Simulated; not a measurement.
**O_i (6-fold void) in Na2MoO4 (Fd-3m), charge −2**

Wanted: the geometry of O_i (6-fold void) at charge −2 in Na2MoO4 (Fd-3m), and the states that it brings. We take a cell of 56 host atoms with 1 O put in.

Calculated with an electronic-structure code; plane-wave PAW DFT, PBEsol and r2SCAN; relaxation and single points of a defect supercell at fixed charge in a uniform background.

## 1. Set-up

The cell holds 57 atoms: 16 Na, 8 Mo and 33 O. Cell: a = 9.086 Å, b = 9.086 Å, c = 9.086 Å, α = 90.0°, β = 90.0°, γ = 90.0°. It derives from Na2MoO4 (space group Fd-3m). Nearest the centre at fractional (0.397, 0.625, 0.353): O57 at 0.00 Å, O36 at 1.98 Å, O54 at 1.98 Å, Mo20 at 1.99 Å, Mo22 at 1.99 Å, O26 at 2.19 Å, O49 at 2.19 Å, O30 at 2.37 Å. The cell carries charge −2.

Screening for the image-charge correction: ε∞ = 2.94, ε0 = 6.43, from a response run on this crystal (DFPT, PBEsol) at that run's own cell.

The cell's shortest repeat is 9.1 Å.

The total moment is held at 2 μB.

## 2. Geometry, PBEsol

Random displacements of about 0.05 Å break the site symmetry at the start, so that the relaxation can reach a distorted minimum if there is one. Forces are taken at one point at (¼, ¼, ¼). The cell holds 2 electrons more than the neutral one, with a uniform background that keeps it neutral on the whole. The moment is locked at 2 μB to get this spin state; other moments, where tried, are runs of their own.

qm2_M2.relax/input.yaml

```yaml
crystal:
  lattice:
    - [9.08573038, 0.0, 0.0]
    - [0.0, 9.08573038, 0.0]
    - [0.0, 0.0, 9.08573038]
  atoms:
    - { symbol: Na, position: [0.125, 0.125, 0.125] }
    - { symbol: Na, position: [0.125, 0.625, 0.625] }
    - { symbol: Na, position: [0.625, 0.125, 0.625] }
    - { symbol: Na, position: [0.625, 0.625, 0.125] }
    - { symbol: Na, position: [0.125, 0.375, 0.375] }
    - { symbol: Na, position: [0.125, 0.875, 0.875] }
    - { symbol: Na, position: [0.625, 0.375, 0.875] }
    - { symbol: Na, position: [0.625, 0.875, 0.375] }
    - { symbol: Na, position: [0.375, 0.375, 0.125] }
    - { symbol: Na, position: [0.375, 0.875, 0.625] }
    - { symbol: Na, position: [0.875, 0.375, 0.625] }
    - { symbol: Na, position: [0.875, 0.875, 0.125] }
    - { symbol: Na, position: [0.375, 0.125, 0.375] }
    - { symbol: Na, position: [0.375, 0.625, 0.875] }
    - { symbol: Na, position: [0.875, 0.125, 0.875] }
    - { symbol: Na, position: [0.875, 0.625, 0.375] }
    - { symbol: Mo, position: [0.0, 0.0, 0.5] }
    - { symbol: Mo, position: [0.0, 0.5, 0.0] }
    - { symbol: Mo, position: [0.5, 0.0, 0.0] }
    - { symbol: Mo, position: [0.5, 0.5, 0.5] }
    - { symbol: Mo, position: [0.25, 0.25, 0.75] }
    - { symbol: Mo, position: [0.25, 0.75, 0.25] }
    - { symbol: Mo, position: [0.75, 0.25, 0.25] }
    - { symbol: Mo, position: [0.75, 0.75, 0.75] }
    - { symbol: O, position: [0.36275759, 0.36275759, 0.86275759] }
    - { symbol: O, position: [0.36275759, 0.86275759, 0.36275759] }
    - { symbol: O, position: [0.86275759, 0.36275759, 0.36275759] }
    - { symbol: O, position: [0.86275759, 0.86275759, 0.86275759] }
    - { symbol: O, position: [0.38724241, 0.11275759, 0.11275759] }
    - { symbol: O, position: [0.38724241, 0.61275759, 0.61275759] }
    - { symbol: O, position: [0.88724241, 0.11275759, 0.61275759] }
    - { symbol: O, position: [0.88724241, 0.61275759, 0.11275759] }
    - { symbol: O, position: [0.11275759, 0.11275759, 0.38724241] }
    - { symbol: O, position: [0.11275759, 0.61275759, 0.88724241] }
    - { symbol: O, position: [0.61275759, 0.11275759, 0.88724241] }
    - { symbol: O, position: [0.61275759, 0.61275759, 0.38724241] }
    - { symbol: O, position: [0.11275759, 0.38724241, 0.11275759] }
    - { symbol: O, position: [0.11275759, 0.88724241, 0.61275759] }
    - { symbol: O, position: [0.61275759, 0.38724241, 0.61275759] }
    - { symbol: O, position: [0.61275759, 0.88724241, 0.11275759] }
    - { symbol: O, position: [0.13724241, 0.13724241, 0.86275759] }
    - { symbol: O, position: [0.13724241, 0.63724241, 0.36275759] }
    - { symbol: O, position: [0.63724241, 0.13724241, 0.36275759] }
    - { symbol: O, position: [0.63724241, 0.63724241, 0.86275759] }
    - { symbol: O, position: [0.13724241, 0.36275759, 0.63724241] }
    - { symbol: O, position: [0.13724241, 0.86275759, 0.13724241] }
    - { symbol: O, position: [0.63724241, 0.36275759, 0.13724241] }
    - { symbol: O, position: [0.63724241, 0.86275759, 0.63724241] }
    - { symbol: O, position: [0.38724241, 0.38724241, 0.38724241] }
    - { symbol: O, position: [0.38724241, 0.88724241, 0.88724241] }
    - { symbol: O, position: [0.88724241, 0.38724241, 0.88724241] }
    - { symbol: O, position: [0.88724241, 0.88724241, 0.38724241] }
    - { symbol: O, position: [0.36275759, 0.13724241, 0.63724241] }
    - { symbol: O, position: [0.36275759, 0.63724241, 0.13724241] }
    - { symbol: O, position: [0.86275759, 0.13724241, 0.13724241] }
    - { symbol: O, position: [0.86275759, 0.63724241, 0.63724241] }
    - { symbol: O, position: [0.397476, 0.625, 0.352524] }
  host:
    repeats: [1, 1, 1]
    atoms:
      - { symbol: Na, position: [0.125, 0.125, 0.125] }
      - { symbol: Na, position: [0.125, 0.625, 0.625] }
      # ... 54 more atoms of the perfect host
total_charge: -2
basis:
  ecutwfc: 420
  xc_grid: 2
hamiltonian:
  xc: pbesol
kpoints:
  mp_grid: { grid: [1, 1, 1], shift: [0.25, 0.25, 0.25] }
magnetization:
  spin_polarized: true
  initial_magnetization: 2
  spin_locking: { lock_magnetization: hard }
scf:
  occupations: { method: fixed }
  max_iter: 100
output:
  forces: true
  charged_corrections:
    epsilon: 2.94
    static_epsilon: 6.43
    defect_position: [0.397476, 0.625, 0.352524]
relax:
  f_tol: 0.02
  max_steps: 80
  random_displacement: { amplitude: 0.05, seed: 7892 }
checkpoint:
  write: "../qm2_M2.relax.run"
  compress: false
  write_wavefunctions: true
  write_every: 100000
```

On the command line:

```bash
> dft run input.yaml --threads 4 --pin off --max-ram 7536MiB --backend cpu --events-out ev --progress --plain --runs-dir out
```

Numbers of over 12 decimals in the logs are rounded to 6 here.

What it wrote:

```text
[... repeated set-up lines and file paths are left out, and long positions are rounded to six places ...]
Engine: dft, aarch64-unknown-linux-gnu
Pseudopotentials: kind: paw
Pseudopotential: Na, paw, valence charge 9, recommended cutoff 420 eV (normal), Na.paw
Pseudopotential: Mo, paw, valence charge 14, recommended cutoff 420 eV (normal), Mo.paw
Pseudopotential: O, paw, valence charge 6, recommended cutoff 420 eV (normal), O.paw
Functional definition: PBEsol
  exchange = pbesol_x
  correlation = pbesol_c
Crystal: 57 atoms, lattice volume = 750.032 Å³
Basis set: ecut = 420 eV, 14771 PW (Γ), exchange–correlation on 128×128×128 points (8 copies of the dense FFT grid, shifted against one another)
Bands: 286, of which v1, the nominal top of the filled ones, is band 228 counted from 1 (227 counted from 0)
Symmetry: 1 space group operations
k-points: 1
Non-local potential: Na, projectors of the file, l = 0: 3, l = 1: 2, l = 2: 1
Non-local potential: Mo, projectors of the file, l = 0: 3, l = 1: 2, l = 2: 2, l = 3: 1
Non-local potential: O, projectors of the file, l = 0: 2, l = 1: 2, l = 2: 1
PAW form: soft (Blöchl's): semilocal exchange-correlation on the pseudo side does not see the compensation charge
PAW frozen core: Na, regenerated for the run's functional, and the local potential with it (the file was generated under x = pbe(κ = 0.804, μ = 0.219515), c = pbe(β = 0.066725))
PAW frozen core: Mo, regenerated for the run's functional, and the local potential with it (the file was generated under x = pbe(κ = 0.804, μ = 0.219515), c = pbe(β = 0.066725))
PAW frozen core: O, regenerated for the run's functional, and the local potential with it (the file was generated under x = pbe(κ = 0.804, μ = 0.219515), c = pbe(β = 0.066725))
PAW one-centre angular grid: Na, 110 points (default); XC on 64 Gauss nodes
PAW one-centre angular grid: Mo, 590 points (default); XC on 64 Gauss nodes
PAW one-centre angular grid: O, 110 points (default); XC on 64 Gauss nodes
Initial density: superposition of atomic densities (chi_scale 0.1, normalization cell, long waves kept (reshape's long-wave potential 0.32 eV rms))
Starting moments: Σ|m| = 2 μB on 57 of 57 sites
Initial wavefunctions: pseudopotential atomic-orbital guess
Functional: x = pbesol(κ = 0.804, μ = 0.123457), c = pbesol(β = 0.046)
SCF iter   1: F=—  HF=-81360.972915 eV  |F-HF|=—  |Δ(HF+E_count)|=         —  Δρ=5.99e-2 (↑5.59e-2 ↓5.99e-2)  dr2=1.97e2  dr2_m=7.21e-1  M=2.000 μB ∫|m|=2.007 μB  β_m=0.30  ethr=3.10e-3  ⟨swp⟩=5.0  Hψ=1513  notcnv=0  defer=108
preconditioner: auto → Resta (q_TF=auto, 2.511 Å⁻¹)  ε∞=4.0  [insulator: Δε(μ)=0.192 eV  Ē_g=12.781 eV  n_scr=202 (ndim 8)  ℏωp=22.0 eV  f_vac=0.000  ε∞_Penn≈4.0]
[...]
Per-site moments (μB) at R_I (Å): [(0.000789408, 0.954248), (0.000632398, 0.978010), (0.000818275, 0.963240), [... 54 left out ...]
Free energy (F): -81315.206380 eV
Harris-Foulkes:  -81315.206391 eV  (|F-HF|=1.09e-5)
Internal energy: -81315.206380 eV  (E = F + TS)
E sigma→0 (E₀):  -81315.206380 eV
Fermi energy:    7.888487 (↑ 8.682979, ↓ 6.569422) eV
--- Per-component energies (eV) ---
  E_band       = -5476.735034
  E_kinetic    = 11229.567668
  E_local      = -42000.928563  (includes V_loc(G=0)·N_el)
  E_nonlocal   = 4599.977670
  E_hartree    = 14677.052824
  E_xc         = -4481.998147
  E_vxc        = -5710.991669  (∫ρ·V_xc dr)
  E_paw        = -34223.269369  (= ΣΔE_a)
  E_vpaw       = -2948.551089  (= ΣTr[D̂ρ^β])
  E_aug_tail   = 0.082320  (compensation charges beyond the density's cutoff)
  E_ewald      = -31119.404779
  E_core_change = 3.713996  (= ΣΔE_core)
  E_smearing   = -0.000000  (= −TS)
  E_closure    = 0.000000  (closes the sum)
  E_deformation_potential = -28.192905  (in the stress; not in F)
  Σ components = -81315.206380   (vs F -81315.206380, Δ=0.00e0)
--- Forces (eV/Å), atoms counted from 1 ---
  atom   1  Na     0.01467180     0.10591725     0.04881590
  atom   2  Na     0.10427454     0.08916494     0.00864583
  [... 1 atom left out ...]
  atom   4  Na    -0.13008396     0.08999954     0.24331924
  [... 15 atoms left out ...]
  atom  20  Mo    -0.10615598     0.59925482     0.06034702
  [... 1 atom left out ...]
  atom  22  Mo     1.43824644    -0.89468384     0.74514502
  [... 3 atoms left out ...]
  atom  26  O     -0.62634870     0.97985939    -0.15502184
  [... 3 atoms left out ...]
  atom  30  O      0.20629506    -0.22305425     0.05494172
  [... 5 atoms left out ...]
  atom  36  O      1.88456448    -0.63296494     0.94270568
  [... 5 atoms left out ...]
  atom  42  O     -1.30414283     0.09076803     0.13019595
  [... 6 atoms left out ...]
  atom  49  O      0.02197715    -1.25957173     0.36835248
  [... 4 atoms left out ...]
  atom  54  O     -0.85956783     0.33637143    -1.55748700
  [... 2 atoms left out ...]
  atom  57  O     -0.66018462     0.78556190    -0.23732869
  max |Σ_I F_I| component: 2.36e-4 eV/Å
--- Charged-cell corrections in eV (Makov–Payne, q = -2.000 e, ε = 6.430) ---
  F (periodic)     = -81315.206380  (uncorrected; the corrections below are reported, never added to it)
  E_corr1          = +1.398672  (monopole, q²α_M/2εL)
  F Makov-Payne    = -81313.807708  (F + E_corr1; no measured alignment; for a localised charge, not one spread in a band: unchecked)
  no potential alignment in this run, which stands beside a crystal: run the host's input off dft write-host-input, and read the two finished runs by dft place-levels (neither reads a slab, a wire or a sheet, whose cell leaves a vacuum)
--- Band table (eV) ---
  k-point 0 ↑: bands = ["-55.9600", "-55.8619", "-55.8308", "-55.8205", [... 278 left out ...] "14.6933", "14.7329", "14.7743", "14.9139"]
  k-point 0 ↓: bands = ["-55.9228", "-55.7710", "-55.7410", "-55.7235", [... 278 left out ...] "14.7114", "14.7478", "14.7932", "14.9529"]
End of that report.
Error: did not converge after 100 iterations: dr2 = 7.39e-3 (threshold 1.00e-4), under the density mixer `msr1`, which `scf.mixing.algorithm: auto` chose by the deck's other keys (type `scf.mixing.algorithm: msr1` to keep it); [...]
[key lines of the parts left out:]
Magnetization: 2.0000 μB (229.0000 up, 227.0000 down)
```

It took 5.9 min on 4 threads of Arm Neoverse N1, shared host; peak memory 2.1 GiB.

The run stopped without converging, so none of its numbers is a property of the system.

The program's message: “Error: did not converge after 100 iterations: dr2 = 7.39e-3 (threshold 1.00e-4), under the density mixer `msr1`, which `scf.mixing.algorithm: auto` chose by the deck's other keys (type `scf.mixing.alg …”

(Continued in part 2 of 3.)

[Logs are printed without paths, hosts, clocks, repeated set-up lines and the standing remarks that a program may print on its own settings, such as how far it seeks lower states.]

[Hosts, paths, dates, database ids (printed as entryN), source tags and the programs' standing remarks are cut or masked in the printed files.]

[A defect's name tells the site on which it was built; relaxed atoms can leave that site.]

[For some hosts the program warned that the k-mesh of the response run may be too coarse for force constants and the static dielectric constant; such warnings are not shown here.]
